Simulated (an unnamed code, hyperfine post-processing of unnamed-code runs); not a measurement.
# NaVGe2O6: paramagnetic NMR shifts, part 2 of 2

Wanted: contact shifts and dipolar anisotropies of 23Na, 17O and 73Ge in paramagnetic NaVGe2O6 at 340 K.

DFT, PBEsol+U, plane-wave PAW, default files, collinear spin, scalar-relativistic.

So far. Step 2 (All moments parallel): Spin density in the ab plane of the conventional cell at fractional z = 0.250, with atoms of Ge and V and Na within 0.2 Å of it.

## 3. One ion reversed at a time

Above the ordering point the moments are not free: their couplings set the Weiss constant, which scales every shift. Reversing one ion measures these couplings, and shows at once how much of each shift that ion sends.

input.yaml

```yaml
crystal:
  lattice:
    - [4.98, -4.4265, 0.0]
    - [4.98, 4.4265, 0.0]
    - [-1.5492007895, 0.0, 5.2627153556]
  atoms:
    - { symbol: Ge, position: [0.3083564642, 0.1159804112, 0.2692392575] }
    - { symbol: Ge, position: [0.8840195888, 0.6916435358, 0.2307607425] }
    - { symbol: Ge, position: [0.6916435358, 0.8840195888, 0.7307607425] }
    - { symbol: Ge, position: [0.1159804112, 0.3083564642, 0.7692392575] }
    - { symbol: V, position: [0.4073069383, 0.5926930617, 0.25], spin: -1.5 }
    - { symbol: V, position: [0.5926930617, 0.4073069383, 0.75], spin: 1.5 }
    - { symbol: Na, position: [0.8065603844, 0.1934396156, 0.25] }
    - { symbol: Na, position: [0.1934396156, 0.8065603844, 0.75] }
    - { symbol: O, position: [0.1575038783, 0.1176567064, 0.4994722655] }
    - { symbol: O, position: [0.8823432936, 0.8424961217, 0.0005277345] }
    - { symbol: O, position: [0.8424961217, 0.8823432936, 0.5005277345] }
    - { symbol: O, position: [0.1176567064, 0.1575038783, 0.9994722655] }
    - { symbol: O, position: [0.4797356621, 0.3108108073, 0.3655186657] }
    - { symbol: O, position: [0.6891891927, 0.5202643379, 0.1344813343] }
    - { symbol: O, position: [0.5202643379, 0.6891891927, 0.6344813343] }
    - { symbol: O, position: [0.3108108073, 0.4797356621, 0.8655186657] }
    - { symbol: O, position: [0.4107445886, 0.8663235149, 0.1785960765] }
    - { symbol: O, position: [0.1336764851, 0.5892554114, 0.3214039235] }
    - { symbol: O, position: [0.5892554114, 0.1336764851, 0.8214039235] }
    - { symbol: O, position: [0.8663235149, 0.4107445886, 0.6785960765] }
magnetization:
  spin_polarized: true
kpoints:
  mp_grid: { grid: [4, 4, 4] }
scf:
  lower_state_search: "off"
  occupations: { method: fermi_dirac, width: 0.02 }
hamiltonian:
  xc: pbesol
  hubbard: [{ species: V, l: d, u_eff: 3.25 }]
output:
  efg:
    contact_densities: true
    quadrupole_moments_barn: { Ge: -0.196, V: -0.052, Na: 0.104, O: -0.02558 }
  forces: false
```

Run with:

```bash
$ dft run input.yaml --threads 8 --pin off --max-ram 16384MiB --backend cpu --events-out ev --progress --plain --runs-dir out
```

Log:

```text
[a pick of lines, long numbers rounded; other set-up, energy and force rows are left out]
[...]
atom   1  Ge V_zz =    -6.343584   η = 0.3836   by run symmetry: allowed   C_q = +30.0639 MHz
[...]
atom   2  Ge V_zz =    -6.343584   η = 0.3836   by run symmetry: allowed   C_q = +30.0639 MHz
[...]
atom   3  Ge V_zz =    -6.343588   η = 0.3836   by run symmetry: allowed   C_q = +30.0639 MHz
[...]
atom   4  Ge V_zz =    -6.343588   η = 0.3836   by run symmetry: allowed   C_q = +30.0639 MHz
[...]
atom   5  V  V_zz =    -8.611073   η = 0.1639   by run symmetry: allowed   C_q = +10.8272 MHz
[...]
atom   6  V  V_zz =    -8.611056   η = 0.1639   by run symmetry: allowed   C_q = +10.8271 MHz
[...]
atom   7  Na V_zz =    +0.904555   η = 0.5013   by run symmetry: allowed   C_q = +2.2747 MHz
[...]
atom   8  Na V_zz =    +0.904556   η = 0.5013   by run symmetry: allowed   C_q = +2.2747 MHz
[...]
atom  10  O  V_zz =   +11.210010   η = 0.5470   by run symmetry: allowed   C_q = -6.9336 MHz
[...]
atom  11  O  V_zz =   +11.210010   η = 0.5470   by run symmetry: allowed   C_q = -6.9336 MHz
[...]
atom  12  O  V_zz =   +11.210010   η = 0.5470   by run symmetry: allowed   C_q = -6.9336 MHz
[...]
atom  13  O  V_zz =    +9.212364   η = 0.5936   by run symmetry: allowed   C_q = -5.6980 MHz
[...]
atom  14  O  V_zz =    +9.212364   η = 0.5936   by run symmetry: allowed   C_q = -5.6980 MHz
[...]
atom  15  O  V_zz =    +9.212366   η = 0.5936   by run symmetry: allowed   C_q = -5.6980 MHz
[...]
atom  16  O  V_zz =    +9.212366   η = 0.5936   by run symmetry: allowed   C_q = -5.6980 MHz
[...]
atom  17  O  V_zz =   +10.125651   η = 0.1772   by run symmetry: allowed   C_q = -6.2629 MHz
[...]
atom  18  O  V_zz =   +10.125651   η = 0.1772   by run symmetry: allowed   C_q = -6.2629 MHz
[...]
atom  19  O  V_zz =   +10.125649   η = 0.1772   by run symmetry: allowed   C_q = -6.2629 MHz
[...]
atom  20  O  V_zz =   +10.125649   η = 0.1772   by run symmetry: allowed   C_q = -6.2629 MHz
[...]
Occupation matrices written to <dir>
```

It took 29 s on 8 threads of AMD EPYC 7B13 (Zen 3), shared host; peak memory 2 GiB.

The parallel state has -32469.8379 eV at zero smearing. Each flip reverses one ion with all its periodic images. It gives an energy and, by half the change of the contact field, the share of that set of ions in each shift at 340 K (ppm; atoms of one site can get unlike shares):

```csv
atom reversed,energy (eV),change (meV),Na,O(1),O(2),O(3),Ge
V5,-32469.8363,1.6,169 / 615,122 / 404,-1390 / -1310,-1990 / 429,5910 / 8040
```

In mean-field theory Θ = ΔE (S + 1) / (6 S k_B): Θ = 6 K. Couplings between an ion and its own images are missing, but in this cell they lie beyond the nearest magnetic neighbours. Θ = 0 is used for the shifts.

## 4. Cost against result

Spin transfer to the ligands hangs on how far the functional delocalises the open shell, so other levels show how much the fields depend on it.

Contact fields (T) with all moments parallel; times on 8 threads of AMD EPYC 7B13 (Zen 3), shared host.

```
              level  moment (μB)  time     Na   O(1)    O(2)    O(3)    Ge
PBEsol +U V 3.25 eV         4.00  26 s  0.298  0.200   -1.02  -0.592  5.30
PBEsol (gap closed)         4.00  16 s  0.301   1.21  -0.166   0.389  15.4
      LDA +U V 2 eV         4.00  15 s  0.359  0.302   -1.06  -0.532  7.11
```

## 5. Shifts at temperature

The shift is δ = B · g μB (S + 1) / (3 k_B (T − Θ)) with g = 2; at 340 K and Θ = 0 K one tesla gives 2634 ppm. The anisotropy is a sum over point dipoles on the V ions, scaled alike; on atoms bound to V, spin in their own p shell adds an anisotropy that this leaves out.

| site | nucleus | δ_iso (ppm) | reduced anisotropy (ppm) | asymmetry |
| --- | --- | --- | --- | --- |
| Na | 23Na | 784 | -249 | 0.33 |
| O(1) | 17O | 526 | -197 | 0.49 |
| O(2) | 17O | -2700 | -1140 | 0.61 |
| O(3) | 17O | -1560 | 1410 | 0.21 |
| Ge | 73Ge | 14000 | 432 | 0.41 |

The reduced anisotropy is δ_zz − δ_iso, with zz the principal value farthest from δ_iso. The Weiss constant adds its own doubt: exchange couplings from semilocal functionals with a U can miss even their sign, and a Θ lower by 100 K would lower every shift by 23 %.

17O MAS at 2.35 T (13.6 MHz), 20 kHz, 340 K; contact and dipolar shift alone, no orbital or quadrupolar part; lines under 1.5 % of the strongest are left out. NMR lines, with heights relative to the strongest:

```
position (ppm)        label  intensity
       -4173.9      O(2) -1        3.9
       -3034.4      O(3) -1        6.4
       -2700.0  O(2) centre         91
       -1560.5  O(3) centre         87
       -1226.1      O(2) +1        4.4
         -86.6      O(3) +1        4.9
         526.2  O(1) centre        100
```

## 6. Results

| Item | Value |
| --- | --- |
| spin of V | 1.00 |
| Weiss constant, mean field (rough, not used) | 6 K |
| 23Na contact shift at 340 K, Θ = 0 K | 784 ppm |
| 17O contact shift at 340 K, Θ = 0 K | 526, -2700, -1560 ppm |
| 73Ge contact shift at 340 K, Θ = 0 K | 14000 ppm |

In words: At 340 K the V moments shift 23Na on Na by 784 ppm, 17O on O(1) by 526 ppm, 17O on O(2) by -2700 ppm, 17O on O(3) by -1560 ppm and 73Ge on Ge by 14000 ppm, scaled with a pure Curie law. No measured Weiss constant is at hand, and the one from single flips is too rough to scale with, so the shifts are given for a pure Curie law; each 30 K of Θ would move them by about 9 %. Over the levels shown that keep the moment and carry no mark, the field at Na runs from 0.298 T (PBEsol +U V 3.25 eV) to 0.359 T (LDA +U V 2 eV). 1 further run of this session (trial settings, or flips that did not finish) is not shown. All this holds only well above the ordering temperature and the strongest exchange, neither of which is computed. The orbital (chemical) shift and the pseudocontact shift from g anisotropy are not included. The moment is taken as spin only; V in this state can carry an orbital part, which tends to lower the real effective moment. For anions bound to the magnetic ion the point-dipole anisotropy lacks the spin in their own p orbitals, and their lines are broad and relax fast. The dipole sum is for a spherical crystallite; bulk susceptibility, which broadens real lines, and quadrupolar couplings are left out.

[Logs are printed without paths, hosts, clocks, repeated set-up lines and the standing remarks that a program may print on its own settings, such as how far it seeks lower states.]

[Hosts, paths, dates, database ids (printed as entryN), source tags and the programs' standing remarks are cut or masked in the printed files.]
